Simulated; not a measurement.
# V_Li-Cl_F in LiF (Fm-3m): charge-transition levels and formation energies

Aim: at which Fermi levels does V_Li-Cl_F in LiF (Fm-3m) change its charge? The model is a cell of 54 host atoms with 1 site emptied and Cl put on another atom's site.

Calculated with an electronic-structure code; place-levels on PBEsol runs: charge-transition levels and formation energies with image-charge correction and potential alignment at the atomic sites; PAW set soft_1.

### 1. The structure

The cell holds 53 atoms: 26 Li, 26 F and 1 Cl. Cell: a = 8.499 Å, b = 8.499 Å, c = 8.499 Å, α = 60.0°, β = 60.0°, γ = 60.0°. It derives from LiF (space group Fm-3m). Nearest the centre at fractional (0.583, 0.583, 0.417): Cl28 at 1.00 Å, Li33 at 2.24 Å, Li45 at 2.24 Å, F32 at 2.24 Å, F44 at 2.24 Å, Li35 at 2.24 Å, Li47 at 2.24 Å, F46 at 2.24 Å.

Structure file:

```xyz
53
Lattice="0.0000 6.0099 6.0099 6.0099 0.0000 6.0099 6.0099 6.0099 0.0000" Properties=species:S:1:pos:R:3 pbc="T T T"
Li    0.0000    0.0000    0.0000
F     2.0033    2.0033    2.0033
Li    2.0033    2.0033    0.0000
F     4.0066    4.0066    2.0033
Li    4.0066    4.0066    0.0000
F     6.0099    6.0099    2.0033
Li    2.0033    0.0000    2.0033
F     4.0066    2.0033    4.0066
Li    4.0066    2.0033    2.0033
F     6.0099    4.0066    4.0066
Li    6.0099    4.0066    2.0033
F     8.0132    6.0099    4.0066
Li    4.0066    0.0000    4.0066
F     6.0099    2.0033    6.0099
Li    6.0099    2.0033    4.0066
F     8.0132    4.0066    6.0099
Li    8.0132    4.0066    4.0066
F    10.0165    6.0099    6.0099
Li    0.0000    2.0033    2.0033
F     2.0033    4.0066    4.0066
Li    2.0033    4.0066    2.0033
F     4.0066    6.0099    4.0066
Li    4.0066    6.0099    2.0033
F     6.0099    8.0132    4.0066
Li    2.0033    2.0033    4.0066
F     4.0066    4.0066    6.0099
Li    4.0066    4.0066    4.0066
Cl    6.0099    6.0099    6.0099
Li    6.0099    6.0099    4.0066
F     8.0132    8.0132    6.0099
Li    4.0066    2.0033    6.0099
F     6.0099    4.0066    8.0132
Li    6.0099    4.0066    6.0099
F     8.0132    6.0099    8.0132
Li    8.0132    6.0099    6.0099
F    10.0165    8.0132    8.0132
Li    0.0000    4.0066    4.0066
F     2.0033    6.0099    6.0099
Li    2.0033    6.0099    4.0066
F     4.0066    8.0132    6.0099
Li    4.0066    8.0132    4.0066
F     6.0099   10.0165    6.0099
Li    2.0033    4.0066    6.0099
F     4.0066    6.0099    8.0132
Li    4.0066    6.0099    6.0099
F     6.0099    8.0132    8.0132
Li    6.0099    8.0132    6.0099
F     8.0132   10.0165    8.0132
Li    4.0066    4.0066    8.0132
F     6.0099    6.0099   10.0165
F     8.0132    8.0132   10.0165
Li    8.0132    8.0132    8.0132
F    10.0165   10.0165   10.0165
```

The host's dielectric constants go in as inputs: 2.09 for the electrons alone, 9.46 with the ions, from a response run on this crystal (DFPT, PBEsol) at that run's own cell.

The cell's shortest repeat is 8.5 Å.

### 2. What was run first

Levels follow from differences of total energies between charge states, each relaxed by itself.

Each atom starts 0.05 Å or so off its site in a random direction: a symmetric start keeps its symmetry, and would miss off-centre moves and Jahn–Teller distortions. Forces are taken at one point at (¼, ¼, ¼). The cell holds 2 electrons more than the neutral one, with a uniform background that keeps it neutral on the whole. The electron count is odd, so at least one spin is unpaired; this run locks the moment at 1 μB.

The sampling was tested on the host first: at the k-points planned (1x1x1 shifted 0.25 0.25 0.25) its energy lies 0.006 eV an atom from the dense-mesh value, under the bound of 0.02 eV set for this test; that bounds the host's error, not the defect's.

One state's input; the others differ in charge, spin, start and seed, and in occupations where the table says so.

Input file qm2_M1.relax/input.yaml:

```yaml
crystal:
  lattice:
    - [0.0, 2.00329385, 2.00329385]
    - [2.00329385, 0.0, 2.00329385]
    - [2.00329385, 2.00329385, 0.0]
  atoms:
    - { symbol: Li, position: [0.0, 0.0, 0.0] }
    - { symbol: F, position: [0.5, 0.5, 0.5] }
  supercell: [3, 3, 3]
  defects: [{ vacancy: 50 }, { substitution: { at: 27, symbol: Cl } }]
total_charge: -2
basis:
  ecutwfc: 420
  xc_grid: 2
hamiltonian:
  xc: pbesol
  pseudopotentials: { kind: paw, paw: { folder: soft_1 }, xc_functional: pbe }
kpoints:
  mp_grid: { grid: [1, 1, 1], shift: [0.25, 0.25, 0.25] }
magnetization:
  spin_polarized: true
  initial_magnetization: 1
  spin_locking: { lock_magnetization: hard }
scf:
  occupations: { method: fixed }
  max_iter: 60
output:
  forces: true
  charged_corrections:
    epsilon: 2.09
    static_epsilon: 9.46
    defect_position: [0.583333, 0.583333, 0.416667]
relax:
  f_tol: 0.02
  max_steps: 80
  random_displacement: { amplitude: 0.05, seed: 457 }
checkpoint:
  write: "../qm2_M1.relax.run"
  compress: false
  write_wavefunctions: true
  write_every: 100000
```

The run is started by

```bash
dft run input.yaml --threads 4 --pin off --max-ram 7536MiB --backend cpu --events-out ev --progress --plain --runs-dir out
```

The relaxed structure is kept and the sampling changed to a 2×2×2 shifted mesh.

The run of this state that the levels use, under PBEsol:

Input file qm2_M1.point/input.yaml:

```yaml
crystal:
  checkpoint: "../qm2_M1.relax.run"
  host: checkpoint
total_charge: -2
basis:
  ecutwfc: 420
  xc_grid: 2
hamiltonian:
  xc: pbesol
  pseudopotentials: { kind: paw, paw: { folder: soft_1 }, xc_functional: pbe }
kpoints:
  mp_grid: { grid: [2, 2, 2], shift: [0.5, 0.5, 0.5] }
magnetization:
  spin_polarized: true
  initial_magnetization: 1
  spin_locking: { lock_magnetization: hard }
scf:
  occupations: { method: fermi_dirac, width: 0.01 }
  max_iter: 60
output:
  forces: true
  eigenvalues: true
  charged_corrections:
    epsilon: 2.09
    static_epsilon: 9.46
    defect_position: [0.583333, 0.583333, 0.416667]
  eigenstates: { localisation: true }
  populations: true
  efg: {}
  band_densities: [{ bands: [v1, v1] }, { bands: [c1, c1] }]
  write_density: true
  write_potential: true
  volumetric_format: npy
checkpoint:
  read: "../qm2_M1.relax.run"
  write: "../qm2_M1.point.run"
  compress: false
  write_wavefunctions: false
  write_every: 100000
```

Relaxations under PBEsol at one point at (¼, ¼, ¼); times on 4 threads of Arm Neoverse V2, shared host:

| charge | moment (μB) | occupations | outcome | steps | largest displacement against the far atoms (Å) | time |
| --- | --- | --- | --- | --- | --- | --- |
| −2 | 1 | fixed | converged | 5 | 0.26 | 33 s |
| −1 | 0 | fixed | converged | 5 | 0.25 | 14 s |
| −1 | 2 | fixed | converged | 19 | 0.54 | 2.1 min |
| 0 | 1 | fixed | converged | 7 | 0.37 | 51 s |
| +1 | 0 | fixed | not converged | - | - | 11 s |
| +1 | 0 | fermi-dirac | converged | 15 | 1.46 | 59 s |
| +1 | 2 | fixed | converged | 12 | 1.35 | 86 s |

Single points under PBEsol at a 2×2×2 shifted mesh; times on 4 threads of Arm Neoverse V2, shared host:

```csv
charge,moment (μB),occupations,outcome,time
−2,1,fermi-dirac,converged,54 s
−1,0,fermi-dirac,converged,24 s
−1,2,fermi-dirac,converged,52 s
0,1,fermi-dirac,converged,53 s
+1,0,fermi-dirac,converged,21 s
+1,2,fermi-dirac,converged,45 s
```

Distances (Å) from the ideal centre to the nearest atoms after relaxation with PBEsol:

```csv
charge,moment (μB),1.,2.,3.,4.,5.,6.
−2,1,Cl 0.74,Li 2.39,Li 2.39,Li 2.40,Li 2.40,F 2.42
−1,0,Cl 0.76,Li 2.39,Li 2.39,Li 2.39,Li 2.39,F 2.42
−1,2,Cl 0.49,F 2.17,F 2.42,Li 2.43,Li 2.43,Li 2.44
0,1,Cl 0.64,F 2.34,F 2.34,F 2.40,F 2.41,Li 2.43
+1,0,Cl 0.43,F 1.98,F 1.99,Li 2.40,Li 2.41,Li 2.51
+1,2,Cl 0.33,F 2.38,F 2.38,F 2.39,F 2.39,Li 2.47
```

### 3. Placing the levels, PBEsol

A charged cell interacts with its images and the background, and its potential has another zero than the host's. place-levels removes the first by a point-charge model, screened by the static dielectric constant since the ions have relaxed around the charge, and the second by comparing potentials at atoms far from the defect.

The host is a run of the defect-free crystal in the same cutoffs, grids and k-points, so that basis and sampling errors cancel in part in the differences. The host is run in a cell of 2 atoms on a matching mesh. Its band edges are searched through the zone by a band path, so the gap is smaller than, or equal to, that on the mesh. Chemical potentials are energies per atom of Li (bcc), F (F2 molecule) and Cl (Cl2 molecule), run with the same functional and cutoff.

Input file levels.point.yaml:

```yaml
host:
  run: host.point.run
states: [qm2_M1.point.run, qm1.point.run, qm1_M2.point.run, q0_M1.point.run, qp1.point.run, qp1_M2.point.run]
geometry_from:
  qm2_M1.point.run: qm2_M1.relax.run
  qm1.point.run: qm1.relax.run
  qm1_M2.point.run: qm1_M2.relax.run
  q0_M1.point.run: q0_M1.relax.run
  qp1.point.run: qp1.relax_smeared.run
  qp1_M2.point.run: qp1_M2.relax.run
chemical_potentials:
  Li:
    energy: -202.997011
    dataset: <sha256 of the dataset>
  F:
    energy: -797.650638
    dataset: "<sha256 of the dataset>"
  Cl:
    energy: -1060.712045
    dataset: "<sha256 of the dataset>"
epsilon: 2.09
static_epsilon: 9.46
vertical:
  - { from: qm2_M1.point.run, to: qm2_M1.point_neutral.run }
  - { from: qm1.point.run, to: qm1.point_neutral.run }
  - { from: qm1_M2.point.run, to: qm1_M2.point_neutral.run }
  - { from: qp1.point.run, to: qp1.point_neutral.run }
  - { from: qp1_M2.point.run, to: qp1_M2.point_neutral.run }
```

The run is started by

```bash
dft place-levels levels.point.yaml -- --threads 4 --pin off --max-ram 7536MiB
```

Numbers of over 12 decimals in the logs are rounded to 6 here.

Output:

```text
[... repeated set-up lines and file paths are left out, and long positions are rounded to six places ...]
(+1/0) 1.314 eV above the valence edge, 7.743 eV under the conduction edge
(0/-1) 1.444 eV above the valence edge, 7.614 eV under the conduction edge
(-1/-2) 9.126 eV above the valence edge (+10.234 eV without the band-filling correction), in the conduction band
formation energy of charge +1: +7.708 eV with the Fermi level at the valence edge
formation energy of charge 0: +9.022 eV with the Fermi level at the valence edge
formation energy of charge -1: +10.466 eV with the Fermi level at the valence edge
formation energy of charge -2: +19.592 eV with the Fermi level at the valence edge
vertical -2 to 0: no energy, since no alignment is typed
  the change from vertical[0].from (qm2_M1.point.run) to vertical[0].to (qm2_M1.point_neutral.run): by its potential at epsilon 2.09 it stands at 0.490 0.490 0.509, with an rms radius of about 3.4 Å (2.0 2.0 2.0 Å across the planes of the cell's vectors); [...]
vertical -1 to 0: no energy, since no alignment is typed
  the change from vertical[1].from (qm1.point.run) to vertical[1].to (qm1.point_neutral.run): by its potential at epsilon 2.09 it stands at 0.519 0.519 0.481, with an rms radius of about 2.2 Å (1.3 1.3 1.2 Å across the planes of the cell's vectors); [...]
vertical -1 to 0: no energy, since no alignment is typed
  the change from vertical[2].from (qm1_M2.point.run) to vertical[2].to (qm1_M2.point_neutral.run): by its potential at epsilon 2.09 it stands at 0.391 0.134 0.870, with an rms radius of about 4.0 Å (2.3 2.3 2.3 Å across the planes of the cell's vectors); [...]
vertical +1 to 0: no energy, since no alignment is typed
[...]
of states[0] (qm2_M1.point.run): it parts from the run at its places by a charge that spreads by about 2 Å along one vector (1.2 Å or more is wide), by its potential at epsilon 2.09, taken for that of held ions (one typed too small widens it), where the [...]
  of states[5] (qp1_M2.point.run): its alignment with the host at atomic sites is doubtful: the cell is too small to show whether the defect's potential has decayed: take a larger one; [...]
  of states[2] (qm1_M2.point.run): it parts from the run at its places by a charge that spreads by about 2.3 Å along one vector (1.2 Å or more is wide), by its potential at epsilon 2.09, taken for that of held ions (one typed too small widens it), where the [...]
  of vertical[0].from (qm2_M1.point.run): its moments are held at its close (magnetization.spin_locking), by a field of 0.191 eV a Bohr magneton, and its energy and levels are of the state that this holds: a run that lets them go can end lower; [...]
  vertical[0].to (qm2_M1.point_neutral.run): levels filled in part (TS 0.004 eV): its energy is of no whole electron's
  of vertical[1].from (qm1.point.run): it parts from the run at its places by a charge that spreads by about 1.3 Å along one vector (1.2 Å or more is wide), by its potential at epsilon 2.09, taken for that of held ions (one typed too small widens it), where [...]
  vertical[1].to (qm1.point_neutral.run): levels filled in part (TS 0.004 eV): its energy is of no whole electron's
  of vertical[2].from (qm1_M2.point.run): its moments are held at its close (magnetization.spin_locking), by a field of 4.259 eV a Bohr magneton, and its energy and levels are of the state that this holds: a run that lets them go can end lower; [...]
  of vertical[2].to (qm1_M2.point_neutral.run): it set out from the moments of a save, which an earlier run chose (saved_moments_taken)
  vertical[4].to (qp1_M2.point_neutral.run): levels filled in part (TS 0.008 eV): its energy is of no whole electron's
  of vertical[4].to (qp1_M2.point_neutral.run): it set out from the moments of a save, which an earlier run chose (saved_moments_taken)
```

The job ended after 0.55 s (4 threads of Arm Neoverse V2, shared host).

Levels between the charges placed, in eV above the valence top:

|  | gap (eV) | (+1/0) | (0/−1) | (−1/−2) |
| --- | --- | --- | --- | --- |
| PBEsol | 9.06 | 1.31 | 1.44 | 9.13 |

Corrections by state:

```
charge  moment (μB)  image terms and alignment (eV)  band filling (eV)  ε used  over the lowest of its charge, as the program ranks them, band filling apart (eV)
    +1          0.0                           0.413                  -    9.46                                                                              0.000
     0          1.0                           0.000                  -       -                                                                              0.000
    −1          0.0                           0.168                  -    9.46                                                                              0.000
    −2          1.0                           0.622             -1.108    9.46                                                                              0.000
    +1          2.0                           0.420                  -    9.46                                                                              0.395
    −1          2.0                           0.049                  -    9.46                                                                              8.429
```

The charged structures listed were also run neutral, and place-levels reads from each pair, by the potential or the spins, how wide the charge is by which they differ; that can be the carrier of either run.

| charge | rms radius (Å) | spread where it is widest against the cell (Å) | wide from (Å) | reading |
| --- | --- | --- | --- | --- |
| +1 | 1.6 | 0.93 | 1.20 | narrow |
| −1 | 2.2 | 1.29 | 1.20 | wide |
| −2 | 3.4 | 2.00 | 1.20 | wide |

The neutral runs of these pairs need not share the spin of the lowest neutral state, and very wide values only mean spread over the cell.

From the program's caveats on the states, each cut to its opening words:

- charge +1, 0 (1 μB), −1, −2 (1 μB), +1 (2 μB), −1 (2 μB): its alignment with the host at atomic sites is doubtful: the cell is too small to show whether the defect's potential has decayed: take a larger one
- charge +1: the far atoms show a dipole or second moment of the defect's charge, for which the correction takes or leaves out 3.125 eV: further moments aren't read, and [...]
- charge 0 (1 μB): the far atoms show a dipole or second moment of the defect's charge, for which the correction takes or leaves out 1.722 eV: further moments aren't read, and [...]
- charge −1: it parts from the run at its places by a charge that spreads by about 1.3 Å along one vector (1.2 Å or more is wide), by its potential at epsilon 2.09, taken [...]
- charge −1: the far atoms show a dipole or second moment of the defect's charge, for which the correction takes or leaves out 1.357 eV: further moments aren't read, and [...]
- charge −2 (1 μB): it parts from the run at its places by a charge that spreads by about 2 Å along one vector (1.2 Å or more is wide), by its potential at epsilon 2.09, taken for [...]
- charge −2 (1 μB): a band-filling correction moves a carrier to the host's band edge, which changes its energy by -1.108 eV
- charge −2 (1 μB): the far atoms show a dipole or second moment of the defect's charge, for which the correction takes or leaves out 0.876 eV: further moments aren't read, and [...]
- charge −2 (1 μB): its moments are held at its close (magnetization.spin_locking), by a field of 0.191 eV a Bohr magneton, and its energy and levels are of the state that this [...]
- charge +1 (2 μB): the far atoms show a dipole or second moment of the defect's charge, for which the correction takes or leaves out 2.423 eV: further moments aren't read, and [...]
- charge −1 (2 μB): it parts from the run at its places by a charge that spreads by about 2.3 Å along one vector (1.2 Å or more is wide), by its potential at epsilon 2.09, taken [...]
- charge −1 (2 μB): the far atoms show a dipole or second moment of the defect's charge, for which the correction takes or leaves out 1.405 eV: further moments aren't read, and [...]
- charge −1 (2 μB): its moments are held at its close (magnetization.spin_locking), by a field of 4.259 eV a Bohr magneton, and its energy and levels are of the state that this [...]

The host's formation energy from the elements is -2.957 eV per atom; it sets how far the chemical potentials can move.

Limit set by the element alone; other compounds of these elements are not counted. Chemical potentials from the elements' reference states: F 0.00 eV, Li -5.91 eV, Cl 0.00 eV. Formation energies (F-rich), with the Fermi level at the valence top and at the conduction bottom (gap 9.06 eV):

```
charge  at valence top (eV)  at conduction bottom (eV)  correction included (eV)
    +1                 1.79                      10.85                      0.41
     0                 3.11                       3.11                      0.00
    −1                 4.55                      -4.50                      0.17
    −2                13.68                      -4.44                     -0.49
```

```tsv
Fermi level (eV)	lowest formation energy (eV)
0.00	1.79
0.82	2.62
1.65	2.91
2.47	2.08
3.29	1.26
4.11	0.44
4.94	-0.39
5.77	-1.21
6.59	-2.04
7.41	-2.86
8.23	-3.68
9.06	-4.50
```

Limit set by the element alone; other compounds of these elements are not counted. Chemical potentials from the elements' reference states: Li 0.00 eV, F -5.91 eV, Cl 0.00 eV. Formation energy by charge state (Li-rich; gap 9.06 eV):

| charge | at valence top (eV) | at conduction bottom (eV) | correction included (eV) |
| --- | --- | --- | --- |
| +1 | 1.79 | 10.85 | 0.41 |
| 0 | 3.11 | 3.11 | 0.00 |
| −1 | 4.55 | -4.50 | 0.17 |
| −2 | 13.68 | -4.44 | -0.49 |

(Fermi level (eV), lowest formation energy (eV)): (0.00, 1.79), (0.82, 2.62), (1.65, 2.91), (2.47, 2.08), (3.29, 1.26), (4.11, 0.44), (4.94, -0.39), (5.77, -1.21), (6.59, -2.04), (7.41, -2.86), (8.23, -3.68), (9.06, -4.50)

### 4. Summary of results

| Item | Value |
| --- | --- |
| gap of the host | 9.06 eV (PBEsol) |
| level (plus 1/0) | 1.31 eV above the valence top |
| level (0/minus 1) | 1.44 eV above the valence top |
| level (minus 1/minus 2) | 9.13 eV above the valence top, past the conduction bottom (10.23 eV above the valence top without the band-filling term) |
| lowest of the charges placed, just above the valence top (0.02 eV) | +1 |
| lowest of the charges placed, just below the conduction bottom (0.02 eV) | −1 |
| lowest formation energy at mid-gap of the charges run, F-rich | 0.02 eV |
| lowest formation energy at mid-gap of the charges run, Li-rich | 0.02 eV |

**Reading.** Of the charges placed (−2, −1, 0 and +1), the lowest changes at 1.31 eV (+1/0) and 1.44 eV (0/−1) above the valence top, in a gap of 9.06 eV. Charges above +1 were not placed, so these runs say nothing of levels that involve them. States placed: +1 at 0 μB and 2 μB; 0 at 1 μB; −1 at 0 μB and 2 μB; −2 at 1 μB. Other spin states or structures, where not listed, weren't placed. The program finds carriers beyond a band edge of the host and adds a band-filling term at charge −2 (-1.11 eV); steps to such a charge show no bound level, and a defect level inside a band would be read the same way. Cl is taken at its element; compounds, which aren't counted here, bound the chemical potentials and would shift these formation energies. The program doubts the alignment of potentials for at least one state, a sign that the cell is small. Limits: the images are only 8.5 Å apart; PBEsol makes the gap too small and tends to spread out bound carriers; where a gas molecule sets a chemical potential or the host's formation energy, its binding is uncorrected.

[Logs are printed without paths, hosts, clocks, repeated set-up lines and the standing remarks that a program may print on its own settings, such as how far it seeks lower states.]

[Hosts, paths, dates, database ids (printed as entryN), source tags and the programs' standing remarks are cut or masked in the printed files.]

[Where a table of states has a column of steps, it counts the stored structures, which are thinned; the runs took as many ionic steps or more.]

[A defect's name tells the site on which it was built; relaxed atoms can leave that site.]

[For some hosts the program warned that the k-mesh of the response run may be too coarse for force constants and the static dielectric constant; such warnings are not shown here.]
